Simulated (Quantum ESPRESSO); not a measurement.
# PtS2 (P-3m1): functionals and potentials for phonons, part 3 of 7

Aim: how far do the phonons of PtS2 (P-3m1) hang on the functional and the potentials?

Quantum ESPRESSO 7.5; DFT LDA, scalar-relativistic, plane waves, PseudoDojo norm-conserving pseudopotentials.

So far. Step 6 (Modes with the sum rule): The rule moves no optical mode by more than 0.1 cm⁻¹. Step 9 (Zone-centre response, PBEsol, PseudoDojo NC): The acoustic modes at Γ come out as far as 5.5 cm⁻¹ from zero, where they should vanish, a small numerical error.

### 10. Modes with the sum rule, PBEsol, PseudoDojo NC

Level of this step: DFT PBEsol, scalar-relativistic, plane waves, PseudoDojo norm-conserving pseudopotentials (Quantum ESPRESSO).

dynmat.in reads:

```
&input
   fildyn = 'g.dyn'
   asr = 'crystal'
   fileig = 'dynmat.eig'
/
```

Launch:

```console
> dynmat.x -in dynmat.in > dynmat.out
```

The log of the run:

```text
[banners, grids, parts of the stress and lines that vanish by symmetry left out]
[banner, memory and clock lines left out]
Program DYNMAT v.7.5

     Reading Dynamical Matrix from file g.dyn
     ...Force constants read
     ...epsilon and Z* not read (not found on file)
     Acoustic Sum Rule: || Z*(ASR) - Z*(orig)|| =    0.000000E+00
     Acoustic Sum Rule: ||dyn(ASR) - dyn(orig)||=    7.315238E-04
     A direction for q was not specified:TO-LO splitting will be absent

     Polarizability (A^3 units)
     multiply by 1.000000 for Clausius-Mossotti correction
         0.000000    0.000000    0.000000
         0.000000    0.000000    0.000000
         0.000000    0.000000    0.000000

     IR activities are in (D/A)^2/amu units

# mode   [cm-1]    [THz]      IR
    1     -0.00   -0.0000    0.0000
    2      0.00    0.0000    0.0000
[...]
8    321.80    9.6472    0.0000
    9    328.70    9.8541    0.0000

[end of the log left out, with the tail of the file of modes that dynmat.x writes under the same name]
```

Wall time 0.45 s (1 thread of Arm Neoverse V1, shared host).

Unit eigenvectors of the mass-weighted matrix after the sum rule; no LO-TO term. Modes at Γ, with each element's share of the kinetic energy:

```
mode  frequency (cm⁻¹)  symmetry  Pt %  S %
   1               0.0  acoustic    75   25
   2               0.0  acoustic    75   25
   3               0.0  acoustic    75   25
   4             298.3        Eg     0  100
   5             298.3        Eg     0  100
   6             307.5        Eu    25   75
   7             307.5        Eu    25   75
   8             321.8       A2u    25   75
   9             328.7       A1g     0  100
```

With PBEsol and PseudoDojo NC the highest optical mode lies at 329 cm⁻¹, -2.3 % from the first level, in a cell 4.6 % larger.

### 11. A frozen mode, PBEsol, PseudoDojo NC

The atoms are moved along one mode, by 0.015 Å at most in any Cartesian component, and the restoring forces give its frequency without the response code: a check of the response kernel of this functional.

frozen.in reads:

```
&control
   calculation = 'scf'
   prefix = 'x'
   outdir = './tmp'
   pseudo_dir = './pseudo'
   tprnfor = .true.
/
&system
   ibrav = 0
   nat = 3
   ntyp = 2
   ecutwfc = 84.0
   occupations = 'smearing'
   smearing = 'mv'
   degauss = 0.02
/
&electrons
   conv_thr = 1.0d-11
   mixing_beta = 0.7
   electron_maxstep = 100
/
ATOMIC_SPECIES
 Pt    195.0840  Pt.upf
 S      32.0600  S.upf
CELL_PARAMETERS angstrom
     3.572571365    0.000000000    0.000000000
    -1.786285682    3.093937559    0.000000000
     0.000000000    0.000000000    4.725310264
ATOMIC_POSITIONS crystal
 Pt     0.000000000   0.000000000   0.000000000
 S      0.333333333   0.666666667   0.256112567
 S      0.666666667   0.333333333   0.743887433
K_POINTS automatic
 9 9 6 0 0 0
```

Launch:

```console
> OMP_NUM_THREADS=1 mpirun -n 8 pw.x -nk 8 -in frozen.in > frozen.out
```

The log of the run:

```text
[banners, grids, parts of the stress and lines that vanish by symmetry left out]
[banner, memory and clock lines left out]
Program PWSCF v.7.5

     Message from routine setup:
     using ibrav=0 with symmetry is DISCOURAGED, use correct ibrav instead

     G-vector sticks info

     bravais-lattice index     =            0
     lattice parameter (alat)  =       6.7512  a.u.
     unit-cell volume          =     352.4678 (a.u.)^3
     number of atoms/cell      =            3
     number of atomic types    =            2
     number of electrons       =        30.00
     number of Kohn-Sham states=           19
     kinetic-energy cutoff     =      84.0000  Ry
     charge density cutoff     =     336.0000  Ry
     scf convergence threshold =      1.0E-11
     mixing beta               =       0.7000
     number of iterations used =            8  plain     mixing
     Exchange-correlation= PBESOL
                           (   1   4  10   8   0   0   0)

     celldm(1)=   6.751181  celldm(2)=   0.000000  celldm(3)=   0.000000
     celldm(4)=   0.000000  celldm(5)=   0.000000  celldm(6)=   0.000000

     crystal axes: (cart. coord. in units of alat)
               a(1) = (   1.000000   0.000000   0.000000 )
               a(2) = (  -0.500000   0.866025   0.000000 )
               a(3) = (   0.000000   0.000000   1.322664 )

     reciprocal axes: (cart. coord. in units 2 pi/alat)
               b(1) = (  1.000000  0.577350 -0.000000 )
               b(2) = (  0.000000  1.154701  0.000000 )
               b(3) = (  0.000000 -0.000000  0.756050 )

     PseudoPot. # 1 for Pt read from file:
     ./pseudo/Pt.upf
     Pseudo is Norm-conserving + core correction, Zval = 18.0
     Using radial grid of 1358 points,  8 beta functions with:
                l(1) =   0
                l(2) =   0
                l(3) =   1
                l(4) =   1
                l(5) =   2
                l(6) =   2
                l(7) =   3
                l(8) =   3

     PseudoPot. # 2 for S  read from file:
     ./pseudo/S.upf
     Pseudo is Norm-conserving + core correction, Zval =  6.0
     Using radial grid of 1146 points,  6 beta functions with:
                l(1) =   0
                l(2) =   0
                l(3) =   1
                l(4) =   1
                l(5) =   2
                l(6) =   2

     atomic species   valence    mass     pseudopotential
     Pt               18.00   195.08400     Pt( 1.00)
     S                 6.00    32.06000     S ( 1.00)

     12 Sym. Ops., with inversion, found

   Cartesian axes

     site n.     atom                  positions (alat units)
         1        Pt     tau(   1) = (   0.0000000   0.0000000   0.0000000  )
         2        S      tau(   2) = (  -0.0000000   0.5773503   0.3387508  )
         3        S      tau(   3) = (   0.5000000   0.2886751   0.9839129  )

     number of k points=    62  Marzari-Vanderbilt smearing, width (Ry)=  0.0200
                       cart. coord. in units 2pi/alat
        k(    1) = (   0.0000000   0.0000000   0.0000000), wk =   0.0041152
        k(    2) = (   0.0000000   0.0000000   0.1260084), wk =   0.0082305
        k(    3) = (   0.0000000   0.0000000   0.2520167), wk =   0.0082305
        [... further k-points left out ...]

     Dense  grid:    36689 G-vectors     FFT dimensions: (  40,  40,  54)

     Initial potential from superposition of free atoms

     starting charge      29.9998, renormalised to      30.0000
     Starting wfcs are   18 randomized atomic wfcs +    1 random wfcs

     per-process dynamical memory:    36.7 Mb

     Self-consistent Calculation

     iteration #  1     ecut=    84.00 Ry     beta= 0.70
     Davidson diagonalization with overlap
     ethr =  1.00E-02,  avg # of iterations =  5.4

     WARNING: integrated charge=    30.00048427, expected=    30.00000000

     total energy              =    -304.98755543 Ry
     estimated scf accuracy    <       0.46866897 Ry

     iteration #  2     ecut=    84.00 Ry     beta= 0.70
     Davidson diagonalization with overlap
     ethr =  1.56E-03,  avg # of iterations =  2.4

     WARNING: integrated charge=    30.00037195, expected=    30.00000000

     total energy              =    -304.99641507 Ry
     estimated scf accuracy    <       1.84995625 Ry

     iteration #  3     ecut=    84.00 Ry     beta= 0.70
     Davidson diagonalization with overlap
     ethr =  1.56E-03,  avg # of iterations =  2.2

     WARNING: integrated charge=    30.00009031, expected=    30.00000000

     total energy              =    -305.27144906 Ry
     estimated scf accuracy    <       0.00406417 Ry

     iteration #  4     ecut=    84.00 Ry     beta= 0.70
     Davidson diagonalization with overlap
     ethr =  1.35E-05,  avg # of iterations =  5.5

     WARNING: integrated charge=    30.00000363, expected=    30.00000000

     total energy              =    -305.27352804 Ry
     estimated scf accuracy    <       0.00190699 Ry

     iteration #  5     ecut=    84.00 Ry     beta= 0.70
     Davidson diagonalization with overlap
     ethr =  6.36E-06,  avg # of iterations =  1.9

     WARNING: integrated charge=    30.00000549, expected=    30.00000000

     total energy              =    -305.27375195 Ry
     estimated scf accuracy    <       0.00006054 Ry

     iteration #  6     ecut=    84.00 Ry     beta= 0.70
     Davidson diagonalization with overlap
     ethr =  2.02E-07,  avg # of iterations =  3.3

     total energy              =    -305.27377872 Ry
     estimated scf accuracy    <       0.00002372 Ry

     iteration #  7     ecut=    84.00 Ry     beta= 0.70
     Davidson diagonalization with overlap
     ethr =  7.91E-08,  avg # of iterations =  1.1

     total energy              =    -305.27377962 Ry
     estimated scf accuracy    <       0.00000263 Ry

     iteration #  8     ecut=    84.00 Ry     beta= 0.70
     Davidson diagonalization with overlap
     ethr =  8.75E-09,  avg # of iterations =  2.3

     total energy              =    -305.27378038 Ry
     estimated scf accuracy    <       0.00000016 Ry

     iteration #  9     ecut=    84.00 Ry     beta= 0.70
     Davidson diagonalization with overlap
     ethr =  5.48E-10,  avg # of iterations =  2.7

     total energy              =    -305.27378041 Ry
     estimated scf accuracy    <       0.00000001 Ry

     iteration # 10     ecut=    84.00 Ry     beta= 0.70
     Davidson diagonalization with overlap
     ethr =  3.41E-11,  avg # of iterations =  3.3

     total energy              =    -305.27378041 Ry
     estimated scf accuracy    <          9.8E-10 Ry

     iteration # 11     ecut=    84.00 Ry     beta= 0.70
     Davidson diagonalization with overlap
     ethr =  3.26E-12,  avg # of iterations =  2.7

     total energy              =    -305.27378041 Ry
     estimated scf accuracy    <          1.0E-11 Ry

     iteration # 12     ecut=    84.00 Ry     beta= 0.70
     Davidson diagonalization with overlap
     ethr =  1.00E-13,  avg # of iterations =  2.9

     End of self-consistent calculation

          k = 0.0000 0.0000 0.0000 (  4539 PWs)   bands (ev):

   -87.7657 -41.8861 -41.8861 -41.7836  -3.6721  -0.2891   4.6184   5.1667
     5.1667   8.0170   8.0170   9.7803  10.6942  10.6942  12.2650  13.5113
    13.5113  15.8171  17.1506

          k = 0.0000 0.0000 0.1260 (  4574 PWs)   bands (ev):

   -87.7657 -41.8861 -41.8861 -41.7837  -3.5494  -0.6249   5.0579   5.1812
     5.1812   8.0022   8.0022   9.7043  10.5602  10.5602  11.7887  13.7549
    13.7549  16.0953  17.6680

     [... levels at further k-points left out ...]

     the Fermi energy is    12.0941 ev

!    total energy              =    -305.27378041 Ry
     estimated scf accuracy    <          2.5E-13 Ry
     smearing contrib. (-TS)   =       0.00062933 Ry
     internal energy E=F+TS    =    -305.27440974 Ry

     The total energy is F=E-TS. E is the sum of the following terms:
     one-electron contribution =    -132.96072845 Ry
     hartree contribution      =      78.78461359 Ry
     xc contribution           =     -59.85293875 Ry
     ewald contribution        =    -191.24535612 Ry

     convergence has been achieved in  12 iterations

     Forces acting on atoms (cartesian axes, Ry/au):

     atom    1 type  1   force =     0.00000000    0.00000000    0.00000000
     atom    2 type  2   force =    -0.00000000   -0.00000000   -0.00735232
     atom    3 type  2   force =     0.00000000    0.00000000    0.00735232

     Total force =     0.010398     Total SCF correction =     0.000001

     XML data file, charge density, pseudopotentials, collected wavefunctions
```

Wall time 16 s (8 MPI ranks).

Numbers from this step:

```yaml
frequency_from_the_forces: 326.9 cm⁻¹
frequency_from_linear_response: 328.7 cm⁻¹
```

The forces give 326.9 cm⁻¹ against 328.7 cm⁻¹ from linear response after the sum rule.

### 12. Check by a frozen phonon, PBEsol, PseudoDojo NC

The atoms are moved along one mode, by 0.015 Å at most in any Cartesian component, and the restoring forces give its frequency without the response code: a check of the response kernel of this functional.

frozen.in, as its differences from that of step 11:

```diff
@@ -30,4 +30,4 @@
  Pt     0.000000000   0.000000000   0.000000000
- S      0.333333333   0.666666667   0.256112567
- S      0.666666667   0.333333333   0.743887433
+ S      0.337501821   0.666606330   0.252938172
+ S      0.662498179   0.333393670   0.747061828
 K_POINTS automatic
```

The log of the run:

```text
[banners, grids, parts of the stress and lines that vanish by symmetry left out]
[banner, memory and clock lines left out]
Program PWSCF v.7.5

[...]
kinetic-energy cutoff     =      84.0000  Ry
     charge density cutoff     =     336.0000  Ry
     scf convergence threshold =      1.0E-11
[...]
Exchange-correlation= PBESOL
                           (   1   4  10   8   0   0   0)
[...]
2 Sym. Ops., with inversion, found
[...]
number of k points=   244  Marzari-Vanderbilt smearing, width (Ry)=  0.0200
[...]
End of self-consistent calculation
[...]
the Fermi energy is    12.1036 ev
!    total energy              =    -305.27381624 Ry
[...]
convergence has been achieved in  12 iterations
[...]
atom    1 type  1   force =     0.00000000    0.00000000    0.00000000
     atom    2 type  2   force =    -0.00611661   -0.00002461    0.00014673
     atom    3 type  2   force =     0.00611661    0.00002461   -0.00014673
     Total force =     0.008653     Total SCF correction =     0.000002

     XML data file, charge density, pseudopotentials, collected wavefunctions
```

Run time: 58 s. Hardware: 8 MPI ranks; 7.7 min of CPU time.

Read from the output:

```yaml
frequency_from_the_forces: 298.2 cm⁻¹
frequency_from_linear_response: 298.3 cm⁻¹
```

The forces give 298.2 cm⁻¹ against 298.3 cm⁻¹ from linear response after the sum rule.

### 13. Relaxation, PBE+D3(BJ), GBRV ultrasoft

The potential files change with the level, under the same file names as before.

This step: DFT PBE+D3(BJ), scalar-relativistic, plane waves, GBRV ultrasoft pseudopotentials (Quantum ESPRESSO 7.5).

relax.in reads:

```
&control
   calculation = 'vc-relax'
   prefix = 'x'
   outdir = './tmp'
   pseudo_dir = './pseudo'
   tprnfor = .true.
   tstress = .true.
   forc_conv_thr = 2.0d-05
   etot_conv_thr = 1.0d-07
   nstep = 40
/
&system
   ibrav = 0
   nat = 3
   ntyp = 2
   ecutwfc = 48
   ecutrho = 288.0
   occupations = 'smearing'
   smearing = 'mv'
   degauss = 0.02
   vdw_corr = 'grimme-d3'
   dftd3_version = 4
   dftd3_threebody = .false.
/
&electrons
   conv_thr = 1.0d-11
   mixing_beta = 0.7
   electron_maxstep = 100
/
&ions
/
&cell
   press_conv_thr = 0.2
/
ATOMIC_SPECIES
 Pt    195.0840  Pt.upf
 S      32.0600  S.upf
CELL_PARAMETERS angstrom
     3.559536824    0.000000000    0.000000000
    -1.779768412    3.082649316    0.000000000
     0.000000000    0.000000000    4.549007616
ATOMIC_POSITIONS crystal
 Pt     0.000000000   0.000000000   0.000000000
 S      0.333333333   0.666666667   0.260779241
 S      0.666666667   0.333333333   0.739220759
K_POINTS automatic
 9 9 6 0 0 0
```

Launch:

```console
> OMP_NUM_THREADS=1 mpirun -n 8 pw.x -nk 8 -in relax.in > relax.out
```

The log of the run:

```text
[banners, grids, parts of the stress and lines that vanish by symmetry left out]
[banner, memory and clock lines left out]
Program PWSCF v.7.5

[...]
kinetic-energy cutoff     =      48.0000  Ry
     charge density cutoff     =     288.0000  Ry
     scf convergence threshold =      1.0E-11
[...]
energy convergence thresh.=      1.0E-07
     force convergence thresh. =      2.0E-05
     press convergence thresh. =      2.0E-01
     Exchange-correlation=  SLA  PW   PBX  PBC
                           (   1   4   3   4   0   0   0)
[...]
12 Sym. Ops., with inversion, found
[...]
number of k points=    62  Marzari-Vanderbilt smearing, width (Ry)=  0.0200
[...]
End of self-consistent calculation
[...]
the Fermi energy is    12.8345 ev
!    total energy              =    -259.06135374 Ry
[...]
Exchange-correlation=  SLA  PW   PBX  PBC
                           (   1   4   3   4   0   0   0)
[...]
12 Sym. Ops., with inversion, found
[...]
number of k points=    62  Marzari-Vanderbilt smearing, width (Ry)=  0.0200
[...]
c_bands:  1 eigenvalues not converged
     c_bands:  1 eigenvalues not converged
[...]
End of self-consistent calculation
[...]
the Fermi energy is    12.1824 ev
!    total energy              =    -259.06275419 Ry
[...]
convergence has been achieved in  15 iterations
[...]
atom    1 type  1   force =     0.00000000    0.00000000    0.00000000
     atom    2 type  2   force =     0.00000000    0.00000000    0.00000411
     atom    3 type  2   force =    -0.00000000   -0.00000000   -0.00000411
     Total force =     0.000006     Total SCF correction =     0.000000
[...]
total   stress  (Ry/bohr**3)                   (kbar)     P=        0.27
[...]
XML data file, charge density, pseudopotentials, collected wavefunctions
```

The job ended after 68 s (8 MPI ranks; 9.1 min of CPU time).

Relaxation path:

```csv
step,energy less that of the first step (eV),largest force (eV/Å),volume (Å³)
1,0.0000,0.3480,49.92
2,-0.0173,0.0115,51.01
3,-0.0174,0.0186,51.05
4,-0.0175,0.0234,51.10
5,-0.0178,0.0262,51.16
6,-0.0180,0.0264,51.25
7,-0.0182,0.0216,51.40
8,-0.0182,0.0159,51.45
9,-0.0182,0.0081,51.49
10,-0.0183,0.0011,51.51
11,-0.0183,0.0004,51.50
12,-0.0183,0.0001,51.50
13,-0.0191,0.0001,51.50
```

| conventional cell, symmetrised | before | after | change |
| --- | --- | --- | --- |
| a (Å) | 3.560 | 3.583 | +0.7 % |
| b (Å) | 3.560 | 3.583 | +0.7 % |
| c (Å) | 4.549 | 4.632 | +1.8 % |
| volume (Å³/atom) | 16.64 | 17.17 | +3.2 % |

The relaxed structure:

```xyz
3
Lattice="3.5828 0.0000 0.0000 -1.7914 3.1028 0.0000 0.0000 0.0000 4.6325" Properties=species:S:1:pos:R:3 pbc="T T T"
Pt    0.0000    0.0000    0.0000
S     0.0000    2.0686    1.2047
S     1.7914    1.0343    3.4278
```

Numbers from this step:

```
volume per atom : 17.17 Å³
pressure        : 0.02667 GPa
```

The volume changes by +3.2 % from the cell with which this run began.

### 14. Ground state, PBE+D3(BJ), GBRV ultrasoft

scf.in reads:

```
&control
   calculation = 'scf'
   prefix = 'x'
   outdir = './tmp'
   pseudo_dir = './pseudo'
   tprnfor = .true.
   tstress = .true.
/
&system
   ibrav = 0
   nat = 3
   ntyp = 2
   ecutwfc = 40.0
   ecutrho = 240.0
   occupations = 'smearing'
   smearing = 'mv'
   degauss = 0.02
   vdw_corr = 'grimme-d3'
   dftd3_version = 4
   dftd3_threebody = .false.
/
&electrons
   conv_thr = 1.0d-12
   mixing_beta = 0.7
   electron_maxstep = 100
/
ATOMIC_SPECIES
 Pt    195.0840  Pt.upf
 S      32.0600  S.upf
CELL_PARAMETERS angstrom
     3.582841910    0.000000000    0.000000000
    -1.791420955    3.102832111    0.000000000
     0.000000000    0.000000000    4.632494907
ATOMIC_POSITIONS crystal
 Pt     0.000000000   0.000000000   0.000000000
 S      0.333333333   0.666666667   0.260061545
 S      0.666666667   0.333333333   0.739938455
K_POINTS automatic
 9 9 6 0 0 0
```

Launch:

```console
> OMP_NUM_THREADS=1 mpirun -n 8 pw.x -nk 8 -in scf.in > scf.out
```

The log of the run:

```text
[banners, grids, parts of the stress and lines that vanish by symmetry left out]
[banner, memory and clock lines left out]
Program PWSCF v.7.5

[...]
kinetic-energy cutoff     =      40.0000  Ry
     charge density cutoff     =     240.0000  Ry
     scf convergence threshold =      1.0E-12
[...]
Exchange-correlation=  SLA  PW   PBX  PBC
                           (   1   4   3   4   0   0   0)
[...]
12 Sym. Ops., with inversion, found
[...]
number of k points=    62  Marzari-Vanderbilt smearing, width (Ry)=  0.0200
[...]
End of self-consistent calculation
[...]
the Fermi energy is    12.1825 ev
!    total energy              =    -259.06133297 Ry
[...]
convergence has been achieved in  13 iterations
[...]
atom    1 type  1   force =     0.00000000   -0.00000000    0.00000000
     atom    2 type  2   force =     0.00000000    0.00000000    0.00006205
     atom    3 type  2   force =    -0.00000000   -0.00000000   -0.00006205
     Total force =     0.000088     Total SCF correction =     0.000000
[...]
total   stress  (Ry/bohr**3)                   (kbar)     P=       -2.25
[...]
XML data file, charge density, pseudopotentials, collected wavefunctions
```

It took 7.3 s on 8 MPI ranks.

Read from the output:

* pressure: -0.2253 GPa

(Continued in part 4 of 7.)

[Host names and launcher messages were left out of these logs when they were recorded.]

[Logs are printed without paths, hosts, clocks, repeated set-up lines and the standing remarks that a program may print on its own settings, such as how far it seeks lower states.]

[Hosts, paths, dates, database ids (printed as entryN), source tags and the programs' standing remarks are cut or masked in the printed files.]
